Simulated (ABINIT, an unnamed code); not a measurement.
## Quasiparticle gap of Sr3AsN (Pm-3m) in ABINIT

Wanted: ground state, empty states, screening and self-energy for Sr3AsN (Pm-3m).

Method: PBEsol and many-body steps on it, plane waves, in ABINIT 10.8.3.

## Step 1: The structure

It takes space group Pm-3m (No. 221, cubic). Conventional cell: a = 5.096 Å, b = 5.096 Å, c = 5.096 Å, α = 90.00°, β = 90.00°, γ = 90.00°. Nearest to Sr lie 2 N at 2.55 Å and 4 As at 3.60 Å and 8 Sr at 3.60 Å. As has 12 Sr at 3.60 Å nearest. N has 6 Sr at 2.55 Å nearest. Farther neighbours and most contacts between anions are not listed.

Structure file:

```cif
data_structure
_symmetry_space_group_name_H-M 'Pm-3m'
_symmetry_Int_Tables_number 221
_cell_length_a 5.0957
_cell_length_b 5.0957
_cell_length_c 5.0957
_cell_angle_alpha 90.000
_cell_angle_beta 90.000
_cell_angle_gamma 90.000
_cell_volume 132.31
loop_
_atom_site_label
_atom_site_type_symbol
_atom_site_symmetry_multiplicity
_atom_site_Wyckoff_symbol
_atom_site_fract_x
_atom_site_fract_y
_atom_site_fract_z
_atom_site_occupancy
Sr1 Sr 3 c 0.00000 0.50000 0.50000 1
As1 As 1 a 0.00000 0.00000 0.00000 1
N1 N 1 b 0.50000 0.50000 0.50000 1
```

The cell and positions are those that the Materials Project relaxed with its own functionals (PBE, PBE+U or r2SCAN), kept fixed.

## Step 2: Ground state

This step: ABINIT 10.8.3; DFT, PBEsol, plane waves, norm-conserving pseudopotentials.

The ground-state density comes first.

Contents of run.abi:

```
acell 3*1.0 Angstrom
rprim 
  5.095669390000 0.000000000000 0.000000000000
  0.000000000000 5.095669390000 0.000000000000
  0.000000000000 0.000000000000 5.095669390000
ntypat 3
znucl 38 33 7
natom 5
typat 1 1 1 2 3
xred 
  0.000000000000 0.500000000000 0.500000000000
  0.500000000000 0.000000000000 0.500000000000
  0.500000000000 0.500000000000 0.000000000000
  0.000000000000 0.000000000000 0.000000000000
  0.500000000000 0.500000000000 0.500000000000
pp_dirpath "pseudos"
pseudos "Sr.upf, As.upf, N.upf"
ecut 44
ngkpt 4 4 4
nshiftk 1
shiftk 0 0 0
kptopt 1
chksymbreak 0
nband 35
occopt 1
tolvrs 1e-10
nstep 60
prtwf 0
optforces 0
optstress 0
indata_prefix "in"
outdata_prefix "out"
tmpdata_prefix "tmp"
```

Command:

```console
$ OMP_NUM_THREADS=1 mpirun -n 4 abinit run.abi > log
```

Numbers of over 12 decimals in the logs are rounded to 6 here.

The log of the run:

```text
.Version 10.8.3 of ABINIT. v10.8.2 released Aug 2026.

 Symmetries : space group Pm -3 m (#221); Bravais cP (primitive cubic)
================================================================================
 Values of the parameters that define the memory need of the present run
     intxc =       0    ionmov =       0      iscf =       7    lmnmax =       6
     lnmax =       6     mgfft =      60  mpssoang =       3    mqgrid =    3001
     natom =       5  nloc_mem =       1    nspden =       1   nspinor =       1
    nsppol =       1      nsym =      48    n1xccc =    2501    ntypat =       3
    occopt =       1   xclevel =       2
-    mband =          35        mffmem =           1         mkmem =           3
       mpw =       12481          nfft =      216000          nkpt =          10
================================================================================
  Rough estimation (10% accuracy) of disk space for files :
================================================================================

--------------------------------------------------------------------------------
------------- Echo of variables that govern the present computation ------------
--------------------------------------------------------------------------------
 -outvars: echo values of preprocessed input variables --------
            acell      1.8897261259E+00  1.8897261259E+00  1.8897261259E+00 Bohr

      chksymbreak           0
             ecut      4.40000000E+01 Hartree
-          fftalg         312

              ixc     -116133
              kpt      0.00000000E+00  0.00000000E+00  0.00000000E+00
                       2.50000000E-01  0.00000000E+00  0.00000000E+00
                       5.00000000E-01  0.00000000E+00  0.00000000E+00
                       2.50000000E-01  2.50000000E-01  0.00000000E+00
                       5.00000000E-01  2.50000000E-01  0.00000000E+00
                       5.00000000E-01  5.00000000E-01  0.00000000E+00
                       2.50000000E-01  2.50000000E-01  2.50000000E-01
                       5.00000000E-01  2.50000000E-01  2.50000000E-01
                       5.00000000E-01  5.00000000E-01  2.50000000E-01
                       5.00000000E-01  5.00000000E-01  5.00000000E-01
         kptrlatt        4    0    0      0    4    0      0    0    4
          kptrlen      3.85176783E+01
P           mkmem           3
            natom           5
            nband          35
            ngfft          60      60      60
             nkpt          10
            nstep          60
             nsym          48
           ntypat           3
              occ      2.000000  2.000000  2.000000  2.000000  2.000000  2.000000
                       2.000000  2.000000  2.000000  2.000000  2.000000  2.000000
                       2.000000  2.000000  2.000000  2.000000  2.000000  2.000000
                       2.000000  2.000000  2.000000  2.000000  2.000000  2.000000
                       2.000000  2.000000  2.000000  2.000000  2.000000  0.000000
                       0.000000  0.000000  0.000000  0.000000  0.000000
        optforces           0
        optstress           0
            prtwf           0
            rprim      5.0956693900E+00  0.0000000000E+00  0.0000000000E+00
                       0.0000000000E+00  5.0956693900E+00  0.0000000000E+00
[...]
spgroup         221

           tolvrs      1.00000000E-10

             xred      0.0000000000E+00  5.0000000000E-01  5.0000000000E-01
[...]
znucl       38.00000   33.00000    7.00000

================================================================================

 chkinp: Checking input parameters for consistency.

================================================================================
== DATASET  1 ==================================================================
-   mpi_nproc: 4, omp_nthreads: 1 (-1 if OMP is not activated)

--- !DatasetInfo
iteration_state: {dtset: 1, }
dimensions: {natom: 5, nkpt: 10, mband: 35, nsppol: 1, nspinor: 1, nspden: 1, mpw: 12481, }
cutoff_energies: {ecut:  44.0, pawecutdg:  -1.0, }
electrons: {nelect:   5.80000000E+01, charge:   0.00000000E+00, occopt:   1.00000000E+00, tsmear:   1.00000000E-02, }

 Real(R)+Recip(G) space primitive vectors, cartesian coordinates (Bohr,Bohr^-1):
 R(1)=  9.6294196  0.0000000  0.0000000  G(1)=  0.1038484  0.0000000  0.0000000
 R(2)=  0.0000000  9.6294196  0.0000000  G(2)=  0.0000000  0.1038484  0.0000000
 R(3)=  0.0000000  0.0000000  9.6294196  G(3)=  0.0000000  0.0000000  0.1038484
 Unit cell volume ucvol=  8.9289488E+02 bohr^3
 Angles (23,13,12)=  9.00000000E+01  9.00000000E+01  9.00000000E+01 degrees

 getcut: wavevector=  0.0000  0.0000  0.0000  ngfft=  60  60  60
         ecut(hartree)=     44.000   => boxcut(ratio)=   2.08670

--- Pseudopotential description ------------------------------------------------
- Sr Generated using ONCVPSP code by D. R. Hamann
- 38.00000  10.00000  180301                  znucl, zion, pspdat
12 -116133 2 -1 1834                          pspcod,pspxc,lmax,lloc,mmax
     nproj     2     2     2
  pspatm : epsatm=   12.48409843
         --- l  ekb(1:nproj) -->
[...]
pspatm: atomic psp has been read  and splines computed

- As Generated using ONCVPSP code by D. R. Hamann
- 33.00000  23.00000  180301                  znucl, zion, pspdat
12 -116133 2 -1 1342                          pspcod,pspxc,lmax,lloc,mmax
     nproj     2     2     2
  pspatm : epsatm=   24.49033745
         --- l  ekb(1:nproj) -->
[...]
pspatm: atomic psp has been read  and splines computed

- N Generated using ONCVPSP code by D. R. Hamann
-  7.00000   5.00000  180301                  znucl, zion, pspdat
12 -116133 1 -1 1058                          pspcod,pspxc,lmax,lloc,mmax
     nproj     2     2     0
  pspatm : epsatm=    5.26508482
         --- l  ekb(1:nproj) -->
[...]
pspatm: atomic psp has been read  and splines computed

   3.89804762E+03                                ecore*ucvol(ha*bohr**3)
--------------------------------------------------------------------------------

_setup2: Arith. and geom. avg. npw (full set) are   12454.984   12454.966

================================================================================

--- !BeginCycle
iteration_state: {dtset: 1, }
solver: {iscf: 7, nstep: 60, nline: 4, wfoptalg: 0, }
tolerances: {tolvrs: 1.00E-10, }

     iter   Etot(hartree)      deltaE(h)  residm     vres2
 ETOT  1  -414.28134371245    -4.143E+02 1.052E+00 6.541E+03
 ETOT  2  -417.23131790900    -2.950E+00 3.314E-02 8.196E+03
 ETOT  3  -418.07032437894    -8.390E-01 2.289E-02 8.232E+02
 ETOT  4  -417.97309625006     9.723E-02 3.756E-03 1.575E+03
 ETOT  5  -418.17776407652    -2.047E-01 1.665E-03 3.576E+01
 ETOT  6  -418.17300155008     4.763E-03 3.289E-04 5.940E+01
 ETOT  7  -418.18003496244    -7.033E-03 4.214E-05 2.294E+00
 ETOT  8  -418.18017025007    -1.353E-04 1.025E-05 4.523E-01
 ETOT  9  -418.18021826575    -4.802E-05 2.518E-06 4.120E-03
 ETOT 10  -418.18021865608    -3.903E-07 1.252E-06 7.012E-04
 ETOT 11  -418.18021875181    -9.574E-08 3.208E-07 2.443E-05
 ETOT 12  -418.18021875527    -3.459E-09 1.663E-07 3.242E-07
 ETOT 13  -418.18021875528    -6.651E-12 4.270E-08 4.112E-10
 ETOT 14  -418.18021875528     3.354E-12 2.246E-08 6.819E-11

 At SCF step   14       vres2   =  6.82E-11 < tolvrs=  1.00E-10 =>converged.

--- !ResultsGS
iteration_state: {dtset: 1, }
comment   : Summary of ground state results
lattice_vectors:
- [  9.6294196,   0.0000000,   0.0000000, ]
- [  0.0000000,   9.6294196,   0.0000000, ]
- [  0.0000000,   0.0000000,   9.6294196, ]
lattice_lengths: [   9.62942,    9.62942,    9.62942, ]
lattice_angles: [ 90.000,  90.000,  90.000, ] # degrees, (23, 13, 12)
lattice_volume:   8.9289488E+02
convergence: {deltae:  3.354E-12, res2:  6.819E-11, residm:  2.246E-08, diffor:  0.000E+00, }
etotal    :  -4.18180219E+02
entropy   :   0.00000000E+00
fermie    :   2.37106710E-01
cartesian_stress_tensor: null
pressure_GPa: null
xred      :
- [  0.0000E+00,   5.0000E-01,   5.0000E-01, Sr]
- [  5.0000E-01,   0.0000E+00,   5.0000E-01, Sr]
- [  5.0000E-01,   5.0000E-01,   0.0000E+00, Sr]
- [  0.0000E+00,   0.0000E+00,   0.0000E+00, As]
- [  5.0000E-01,   5.0000E-01,   5.0000E-01,  N]
cartesian_forces: null
force_length_stats: {min: null, max: null, mean: null, }

 Integrated electronic density in atomic spheres:
 ------------------------------------------------
 Atom  Sphere_radius  Integrated_density
[...]
================================================================================

 ----iterations are completed or convergence reached----

 Mean square residual over all n,k,spin=   90.076E-12; max=  22.460E-09
 reduced coordinates (array xred) for    5 atoms
[...]
0.500000000000      0.000000000000      0.500000000000
       0.500000000000      0.500000000000      0.000000000000
       0.000000000000      0.000000000000      0.000000000000
       0.500000000000      0.500000000000      0.500000000000
 rms dE/dt=  0.0000E+00; max dE/dt=  0.0000E+00; dE/dt below (all hartree)
    1       0.000000000000      0.000000000000      0.000000000000
    2       0.000000000000      0.000000000000      0.000000000000
    3       0.000000000000      0.000000000000      0.000000000000
    4       0.000000000000      0.000000000000      0.000000000000
    5       0.000000000000      0.000000000000      0.000000000000

 cartesian coordinates (angstrom) at end:
    1      0.000000     2.547835     2.547835
    2      2.547835     0.000000     2.547835
    3      2.547835     2.547835     0.000000
    4      0.000000     0.000000     0.000000
    5      2.547835     2.547835     2.547835
 length scales=  1.889726125908  1.889726125908  1.889726125908 bohr
              =  1.000000000000  1.000000000000  1.000000000000 angstroms
 prteigrs : about to open file out_EIG
 Fermi (or HOMO) energy (hartree) =   0.23711   Average Vxc (hartree)=  -0.35195
 Eigenvalues (hartree) for nkpt=  10  k points:
 kpt#   1, nband= 35, wtk=  0.01563, kpt=  0.0000  0.0000  0.0000 (reduced coord)
  -6.52070   -4.44485   -4.44485   -4.44485   -1.04462   -1.03971   -1.03971   -1.03215
  -1.03215   -1.03215   -1.03212   -1.03212   -0.39801   -0.39801   -0.39801   -0.38475
  -0.38475   -0.38475   -0.37068   -0.37068   -0.37068   -0.20151   -0.11467    0.20455
   0.20455    0.20455    0.23711    0.23711    0.23711    0.25192    0.25350    0.25350
   0.28854    0.28854    0.28854
 prteigrs : prtvol=0 or 1, do not print more k-points.

--- !EnergyTerms
iteration_state     : {dtset: 1, }
comment             : Components of total free energy in Hartree
kinetic             :  1.70697144952763E+02
hartree             :  1.62555836146497E+02
xc                  : -5.53740088184304E+01
Ewald energy        : -1.96775600798133E+02
psp_core            :  4.36562883461525E+00
local_psp           : -4.41788135588004E+02
non_local_psp       : -6.18610834845826E+01
total_energy        : -4.18180218755275E+02
total_energy_eV     : -1.13792634529786E+04
band_energy         : -6.16052861305012E+01

== END DATASET(S) ==============================================================
================================================================================

 -outvars: echo values of variables after computation  --------
           etotal     -4.1818021876E+02
            nband          35
             nkpt          10
          spgroup         221
 [... the other variables as echoed above ...]

 Calculation completed.
```

Wall time 57 s (4 MPI ranks of Arm Neoverse V2, shared host); peak memory 0.61 GiB; 3.8 min of CPU time.

Numbers from this step:

```yaml
total_energy: -11379.2635 eV
gap: 0.4030 eV
k_of_the_valence_top: 0, 0, 0
k_of_the_conduction_bottom: 0, 0, 0
least_direct_gap: 0.4030 eV
```

The gap is direct, at Γ.

[end of part 1 of 3]

[Paths, hosts, dates, memory and timing lines, banners, echoed tables and standing remarks are left out of the program output.]

[Logs are printed without paths, hosts, clocks, repeated set-up lines and the standing remarks that a program may print on its own settings, such as how far it seeks lower states.]

[Runs of the session that timed out or met a known fault of the program may be left out.]

[Hosts, paths, dates, database ids (printed as entryN), source tags and the programs' standing remarks are cut or masked in the printed files.]

[G0W0 gaps are taken among the corrected bands and points alone; a level outside them can change the order at an edge.]

[Where the unnamed code stands beside ABINIT at settings called matched, ABINIT's density can come from a denser mesh and the files from another edition; pairs whose starting gaps differed by over 0.03 eV were left out, so agreement reads better than it is.]
